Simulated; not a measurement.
**Preparing ThBr4 (I4_1/amd) as a host crystal**

Before any defect goes in: ThBr4 (I4_1/amd) at rest, and how it screens a charge.

Program: an electronic-structure code. Level of theory: plane-wave PAW DFT, PBEsol; relaxation of the host's cell and atoms; PAW set soft_1, in the first sound run; inputs show where later runs differ. Results are calculated unless marked as measured.

## 1. The starting structure

The structure is tetragonal, space group I4_1/amd (No. 141). Conventional cell: a = 8.990 Å, b = 8.990 Å, c = 8.115 Å, α = 90.00°, β = 90.00°, γ = 90.00°. Th has 8 Br at 2.88 to 3.12 Å nearest. Br has 2 Th at 2.88 to 3.12 Å nearest. Farther neighbours and most contacts between anions are not listed.

## 2. Host cell relaxation

Cell and atoms are relaxed together, until forces and stress fall under their thresholds.

cell/input.yaml reads:

```yaml
crystal:
  lattice:
    - [-4.4949006, 4.4949006, 4.0573113]
    - [4.4949006, -4.4949006, 4.0573113]
    - [4.4949006, 4.4949006, -4.0573113]
  atoms:
    - { symbol: Th, position: [0.75, 0.25, 0.5] }
    - { symbol: Th, position: [0.0, 0.0, 0.0] }
    - { symbol: Br, position: [0.23961002, 0.92605015, 0.31355987] }
    - { symbol: Br, position: [0.67605015, 0.86249028, 0.18644013] }
    - { symbol: Br, position: [0.07394985, 0.38750972, 0.31355987] }
    - { symbol: Br, position: [0.51038998, 0.32394985, 0.18644013] }
    - { symbol: Br, position: [0.13750972, 0.32394985, 0.81355987] }
    - { symbol: Br, position: [0.07394985, 0.76038998, 0.68644013] }
    - { symbol: Br, position: [0.61249028, 0.92605015, 0.68644013] }
    - { symbol: Br, position: [0.67605015, 0.48961002, 0.81355987] }
basis:
  ecutwfc: 420
  xc_grid: 2
hamiltonian:
  xc: pbesol
  pseudopotentials: { kind: paw, paw: { folder: soft_1 }, xc_functional: pbe }
kpoints:
  mp_grid: { grid: [5, 5, 5] }
scf:
  occupations: { method: fixed }
  max_iter: 100
relax:
  f_tol: 0.005
  max_steps: 60
  cell: {}
output:
  forces: true
  stress: true
checkpoint:
  write: "../cell.run"
  compress: false
  write_wavefunctions: false
  write_every: 100000
```

Command:

```sh
> dft run input.yaml --threads 4 --pin off --max-ram 17899MiB --backend cpu --events-out ev --progress --plain --runs-dir out
```

Numbers of over 12 decimals in the logs are rounded to 6 here.

Output:

```text
[... repeated set-up lines and file paths are left out, and long positions are rounded to six places ...]
Engine: dft, aarch64-unknown-linux-gnu
Pseudopotentials: kind: paw
Pseudopotential: Th, paw, valence charge 12, recommended cutoff 420 eV (normal), soft_1/Th.paw
Pseudopotential: Br, paw, valence charge 7, recommended cutoff 420 eV (normal), soft_1/Br.paw
Functional definition: PBEsol
  exchange = pbesol_x
  correlation = pbesol_c
Crystal: 10 atoms, lattice volume = 327.898 Å³
Basis set: ecut = 420 eV, 6417 PW (Γ), exchange–correlation on 108×108×108 points (8 copies of the dense FFT grid, shifted against one another)
Bands: 50, of which v1, the nominal top of the filled ones, is band 40 counted from 1 (39 counted from 0)
Symmetry: 16 space group operations
Space group: I41/amd (ITA 141), of the structure as read, at distance tolerance 6.9e-5 Å
k-points: 18 of 125
Non-local potential: Th, projectors of the file, l = 0: 3, l = 1: 2, l = 2: 2, l = 3: 3
Non-local potential: Br, projectors of the file, l = 0: 2, l = 1: 2, l = 2: 2
PAW form: soft (Blöchl's): semilocal exchange-correlation on the pseudo side does not see the compensation charge
PAW frozen core: Th, regenerated for the run's functional, and the local potential with it (the file was generated under x = pbe(κ = 0.804, μ = 0.219515), c = pbe(β = 0.066725))
PAW frozen core: Br, regenerated for the run's functional, and the local potential with it (the file was generated under x = pbe(κ = 0.804, μ = 0.219515), c = pbe(β = 0.066725))
PAW one-centre angular grid: Th, 590 points (default); XC on 64 Gauss nodes
PAW one-centre angular grid: Br, 110 points (default); XC on 64 Gauss nodes
Initial density: superposition of atomic densities (chi_scale 0.1, normalization cell, long waves kept (reshape's long-wave potential 0.02 eV rms))
Initial wavefunctions: pseudopotential atomic-orbital guess
Functional: x = pbesol(κ = 0.804, μ = 0.123457), c = pbesol(β = 0.046)
SCF iter   1: F=—  HF=-48039.267739 eV  |F-HF|=—  |Δ(HF+E_count)|=         —  Δρ=8.07e-2  dr2=7.58e1  ethr=3.10e-3  ⟨swp⟩=3.3  Hψ=2921  notcnv=0  defer=47
preconditioner: auto → Resta (q_TF=auto, 2.157 Å⁻¹)  ε∞=10.3  [insulator: Δε(μ)=0.277 eV  Ē_g=5.378 eV  n_scr=54 (ndim 8)  ℏωp=16.4 eV  f_vac=0.009  ε∞_Penn≈10.3]
SCF iter   2: F=—  HF=-48034.042796 eV  |F-HF|=—  |Δ(HF+E_count)|=    5.22e0  Δρ=3.11e-2  dr2=5.33e0  ethr=3.10e-3  ⟨swp⟩=5.6  Hψ=2598  notcnv=0  defer=127
SCF iter   3: F=—  HF=-48032.812929 eV  |F-HF|=—  |Δ(HF+E_count)|=    1.23e0  Δρ=1.74e-2  dr2=1.55e0  ethr=3.10e-3  ⟨swp⟩=4.3  Hψ=2135  notcnv=0  defer=83
automatic band count: iteration 3 solves 49 bands in place of 50: the levels show a gap, and the empty bands left out lie too high to hold charge; the band table lists the bands solved (type scf.n_extra_bands for more)
SCF iter   4: F=—  HF=-48032.527571 eV  |F-HF|=—  |Δ(HF+E_count)|=   2.85e-1  Δρ=9.33e-3  dr2=8.66e-1  ethr=1.94e-3  ⟨swp⟩=4.8  Hψ=2511  notcnv=0  defer=66
automatic band count: iteration 4 solves 48 bands in place of 49: the levels show a gap, and the empty bands left out lie too high to hold charge; the band table lists the bands solved (type scf.n_extra_bands for more)
SCF iter   5: F=—  HF=-48032.394355 eV  |F-HF|=—  |Δ(HF+E_count)|=   1.33e-1  Δρ=4.45e-3  dr2=2.04e-1  ethr=1.08e-3  ⟨swp⟩=3.1  Hψ=1279  notcnv=0  defer=45
SCF iter   6: F=—  HF=-48032.360313 eV  |F-HF|=—  |Δ(HF+E_count)|=   3.40e-2  Δρ=1.18e-3  dr2=1.32e-2  ethr=2.55e-4  ⟨swp⟩=3.9  Hψ=1538  notcnv=0  defer=91
SCF iter   7: F=—  HF=-48032.358641 eV  |F-HF|=—  |Δ(HF+E_count)|=   1.67e-3  Δρ=3.51e-4  dr2=1.12e-3  ethr=1.65e-5  ⟨swp⟩=4.4  Hψ=1540  notcnv=0  defer=105
SCF iter   8: F=—  HF=-48032.358498 eV  |F-HF|=—  |Δ(HF+E_count)|=   1.43e-4  Δρ=2.96e-5  dr2=7.66e-6  ethr=1.40e-6  ⟨swp⟩=3.5  Hψ=1634  notcnv=0  defer=107
SCF iter   9: F=—  HF=-48032.358402 eV  |F-HF|=—  |Δ(HF+E_count)|=   9.53e-5  Δρ=1.06e-5  dr2=1.06e-6  ethr=9.58e-9  ⟨swp⟩=2.0  Hψ=1577  notcnv=0  defer=95
SCF iter  10: F=—  HF=-48032.358403 eV  |F-HF|=—  |Δ(HF+E_count)|=   1.79e-7  Δρ=4.29e-6  dr2=1.95e-7  ethr=1.32e-9  ⟨swp⟩=2.0  Hψ=1261  notcnv=0  defer=95
SCF iter  11: F=-48032.358403 eV  HF=-48032.358403 eV  |F-HF|=2.55e-9  |Δ(HF+E_count)|=   9.90e-9  Δρ=6.32e-7  dr2=2.57e-9  ethr=1.25e-10  ⟨swp⟩=4.6  Hψ=3030  notcnv=0
SCF 1 converged in 11 iterations: F = -48032.358403 eV  dr2 = 2.57e-9
  greatest PAW one-centre occupation: 0.980 electrons in one spin orbital (limit 2), on the Th atom at site 1 (counted from 0), in its partial waves of l = 0
relax step   1: F+E_penalty+E_count = -48032.35840257 eV  Δ(F+E_penalty+E_count) = +0.000e0 eV  max|allowed force component| = 1.545e-1 eV/Å  Δτ_max = 0.0000 Å  P = -1.669 GPa  Ω = 327.898 Å³  (11 SCF iters, dr2 threshold 1.00e-7 eV, accepted)
[... the SCF cycles and remarks between the steps are left out from here to the last step ...]
relax step   2: F+E_penalty+E_count = -48032.40449655 eV  Δ(F+E_penalty+E_count) = -4.609e-2 eV  max|allowed force component| = 1.643e-1 eV/Å  Δτ_max = 0.0054 Å  P = +0.924 GPa  Ω = 311.005 Å³  energy of the carried Pulay correction = +9.311e-4 eV  (6 SCF iters, dr2 threshold 1.00e-6 eV, accepted)
relax step   3: F+E_penalty+E_count = -48032.42363417 eV  Δ(F+E_penalty+E_count) = -1.914e-2 eV  max|allowed force component| = 4.186e-2 eV/Å  Δτ_max = 0.0131 Å  P = -0.039 GPa  Ω = 314.518 Å³  energy of the carried Pulay correction = +7.334e-4 eV  (5 SCF iters, dr2 threshold 1.00e-6 eV, accepted)
relax step   4: F+E_penalty+E_count = -48032.42556005 eV  Δ(F+E_penalty+E_count) = -1.926e-3 eV  max|allowed force component| = 1.632e-2 eV/Å  Δτ_max = 0.0064 Å  P = -0.046 GPa  Ω = 315.244 Å³  energy of the carried Pulay correction = +6.928e-4 eV  (5 SCF iters, dr2 threshold 2.41e-7 eV, accepted)
relax step   5: F+E_penalty+E_count = -48032.42596126 eV  Δ(F+E_penalty+E_count) = -4.012e-4 eV  max|allowed force component| = 1.007e-2 eV/Å  Δτ_max = 0.0034 Å  P = -0.011 GPa  Ω = 314.470 Å³  energy of the carried Pulay correction = +7.361e-4 eV  (5 SCF iters, dr2 threshold 5.23e-8 eV, accepted)
relax step   6: F+E_penalty+E_count = -48032.42606047 eV  Δ(F+E_penalty+E_count) = -9.921e-5 eV  max|allowed force component| = 4.717e-3 eV/Å  Δτ_max = 0.0058 Å  P = +0.013 GPa  Ω = 314.688 Å³  energy of the carried Pulay correction = +7.239e-4 eV  (6 SCF iters, dr2 threshold 6.34e-9 eV, accepted)
Basis set: ecut = 420 eV, 6161 PW (Γ), exchange–correlation on 100×100×100 points (8 copies of the dense FFT grid, shifted against one another)
Initial wavefunctions: pseudopotential atomic-orbital guess (no wavefunctions were taken with the density)
iter 1 solved again at ethr=8.43e-8 eV; its pass at ethr=3.10e-3 eV (dr2=6.74e-5 eV) is discarded
SCF iter   1: F=—  HF=-48032.425427 eV  |F-HF|=—  |Δ(HF+E_count)|=         —  Δρ=2.68e-5  dr2=2.51e-7  ethr=8.43e-8  ⟨swp⟩=4.1  Hψ=5951  notcnv=0  defer=143
SCF iter   2: F=—  HF=-48032.425307 eV  |F-HF|=—  |Δ(HF+E_count)|=   1.20e-4  Δρ=1.36e-5  dr2=6.72e-8  ethr=3.13e-10  ⟨swp⟩=2.6  Hψ=1649  notcnv=0  defer=122
SCF iter   3: F=—  HF=-48032.425308 eV  |F-HF|=—  |Δ(HF+E_count)|=   3.36e-7  Δρ=1.12e-6  dr2=4.14e-9  ethr=8.40e-11  ⟨swp⟩=2.0  Hψ=1446  notcnv=0  defer=122
SCF iter   4: F=—  HF=-48032.425308 eV  |F-HF|=—  |Δ(HF+E_count)|=  4.66e-10  Δρ=3.06e-7  dr2=1.26e-10  ethr=5.17e-12  ⟨swp⟩=2.0  Hψ=1298  notcnv=0  defer=122
SCF iter   5: F=-48032.425308 eV  HF=-48032.425308 eV  |F-HF|=2.18e-11  |Δ(HF+E_count)|=  5.09e-11  Δρ=6.53e-8  dr2=1.00e-11  ethr=1.00e-12  ⟨swp⟩=4.7  Hψ=3157  notcnv=0
SCF 7 converged in 5 iterations: F = -48032.425308 eV  dr2 = 1.00e-11
relax step   7: F+E_penalty+E_count = -48032.42530763 eV  Δ(F+E_penalty+E_count) = +7.528e-4 eV  max|allowed force component| = 4.720e-3 eV/Å  Δτ_max = 0.0000 Å  P = +0.014 GPa  Ω = 314.688 Å³  stress off target by 1.62e-2 GPa  SCF on the basis re-selected at this cell (its energy is not comparable with the rows above)  (5 SCF iters)
basis re-selected at this cell: Δ(F+E_penalty+E_count) = +7.528e-4 eV, ΔP = +0.001 GPa vs the last step (what re-selecting the basis moved, of the pressure what is left beyond the Pulay correction that the steps carried, after the strain that the cell walked [...]
SCF converged after 5 iterations
Free energy (F): -48032.425308 eV
Harris-Foulkes:  -48032.425308 eV  (|F-HF|=2.18e-11)
Internal energy: -48032.425308 eV  (E = F + TS)
E sigma→0 (E₀):  -48032.425308 eV
Fermi energy:    4.636744 eV
--- Per-component energies (eV) ---
  E_band       = -295.651130
  E_kinetic    = 1497.768248
  E_local      = -2818.231247  (includes V_loc(G=0)·N_el)
  E_nonlocal   = 718.991115
  E_hartree    = 838.168710
  E_xc         = -2745.684408
  E_vxc        = -1229.117169  (∫ρ·V_xc dr)
  E_paw        = -41498.579589  (= ΣΔE_a)
  E_vpaw       = -141.399546  (= ΣTr[D̂ρ^β])
  E_aug_tail   = -0.000007  (compensation charges beyond the density's cutoff)
  E_ewald      = -4025.870511
  E_core_change = 1.012381  (= ΣΔE_core)
  E_smearing   = -0.000000  (= −TS)
  E_closure    = -0.000000  (closes the sum)
  Σ components = -48032.425308   (vs F -48032.425308, Δ=0.00e0)
--- Forces (eV/Å), atoms counted from 1 ---
  atom   1  Th    -0.00000000     0.00000000    -0.00000000
  atom   2  Th     0.00000000     0.00000000     0.00000000
  atom   3  Br     0.00000000    -0.00472026    -0.00151145
  atom   4  Br     0.00472026    -0.00000000    -0.00151145
  atom   5  Br    -0.00472026    -0.00000000     0.00151145
  atom   6  Br    -0.00000000     0.00472026     0.00151145
  atom   7  Br    -0.00000000    -0.00472026     0.00151145
  atom   8  Br     0.00472026    -0.00000000     0.00151145
  atom   9  Br     0.00000000     0.00472026    -0.00151145
  atom  10  Br    -0.00472026    -0.00000000    -0.00151145
  max |Σ_I F_I| component: 2.60e-17 eV/Å
--- Stress (GPa, compression-positive) ---
        0.016231       0.000000       0.000000
        0.000000       0.016231       0.000000
        0.000000      -0.000000       0.009829
  P = ⅓ Tr σ = 0.0141 GPa (0.141 kbar)
--- Relaxed structure (6 steps of the walk, 6 accepted, 1 SCFs on fresh bases) ---
  F+E_penalty+E_count = -48032.42530763 eV   max|allowed force component| = 4.720e-3 eV/Å   (the final SCF, on the basis selected at the relaxed cell)
  cell:  # Å, volume = 314.6881 Å³
    - [-4.448331, 4.448331, 3.975815]
    - [4.448331, -4.448331, 3.975815]
    - [4.448331, 4.448331, -3.975815]
  atoms:
    - { symbol: Th, position: [0.750000, 0.250000, 0.500000] }
    - { symbol: Th, position: [0, 0, 0] }
    - { symbol: Br, position: [0.240292, 0.925404, 0.314888] }
    - { symbol: Br, position: [0.675404, 0.860516, 0.185112] }
    - { symbol: Br, position: [0.074596, 0.389484, 0.314888] }
    - { symbol: Br, position: [0.509708, 0.324596, 0.185112] }
    - { symbol: Br, position: [0.139484, 0.324596, 0.814888] }
    - { symbol: Br, position: [0.074596, 0.759708, 0.685112] }
    - { symbol: Br, position: [0.610516, 0.925404, 0.685112] }
    - { symbol: Br, position: [0.675404, 0.490292, 0.814888] }
```

It took 28 s on 4 threads of Arm Neoverse V2, shared host; peak memory 0.89 GiB.

Relaxation path:

| step | energy less that of the first step (eV) | largest force component (eV/Å) | pressure (GPa) | volume (Å³) |
| --- | --- | --- | --- | --- |
| 1 | 0.0000 | 0.1545 | -1.67 | 327.90 |
| 2 | -0.0461 | 0.1643 | 0.92 | 311.00 |
| 3 | -0.0652 | 0.0419 | -0.04 | 314.52 |
| 4 | -0.0672 | 0.0163 | -0.05 | 315.24 |
| 5 | -0.0676 | 0.0101 | -0.01 | 314.47 |
| 6 | -0.0677 | 0.0047 | 0.01 | 314.69 |
| 7* | -0.0669 | 0.0047 | 0.01 | 314.69 |

Relaxation steps marked * repeat the geometry before them on a plane-wave basis chosen anew for their cell, so energy and pressure can jump there.

The run keeps the 16 symmetry operations that it works with, so distortions that break them were not tested.

| conventional cell, symmetrised | before | after | change |
| --- | --- | --- | --- |
| a (Å) | 8.990 | 8.897 | -1.0 % |
| b (Å) | 8.990 | 8.897 | -1.0 % |
| c (Å) | 8.115 | 7.952 | -2.0 % |
| volume (Å³/atom) | 32.79 | 31.47 | -4.0 % |

The atoms that moved most (Å, as changes of fractional coordinates times the final cell):

| atom | dx | dy | dz | length |
| --- | --- | --- | --- | --- |
| Br8 | -0.012 | 0.000 | 0.005 | 0.013 |
| Br7 | 0.000 | 0.012 | 0.005 | 0.013 |
| Br5 | 0.012 | 0.000 | 0.005 | 0.013 |
| Br10 | 0.012 | 0.000 | -0.005 | 0.013 |
| Br4 | -0.012 | 0.000 | -0.005 | 0.013 |
| Br6 | 0.000 | -0.012 | 0.005 | 0.013 |
| Br9 | 0.000 | -0.012 | -0.005 | 0.013 |
| Br3 | 0.000 | 0.012 | -0.005 | 0.013 |

This step gave:

```yaml
pressure: 0.01410 GPa
```

The relaxation ends with a largest force component of 0.0047 eV/Å and a pressure of 0.01 GPa.

[end of part 1 of 5]

[Logs are printed without paths, hosts, clocks, repeated set-up lines and the standing remarks that a program may print on its own settings, such as how far it seeks lower states.]

[Hosts, paths, dates, database ids (printed as entryN), source tags and the programs' standing remarks are cut or masked in the printed files.]

[Runs of the host that timed out are not shown.]

[For some hosts the program warned that the k-mesh of the response run may be too coarse for force constants and the static dielectric constant; such warnings are not always shown.]
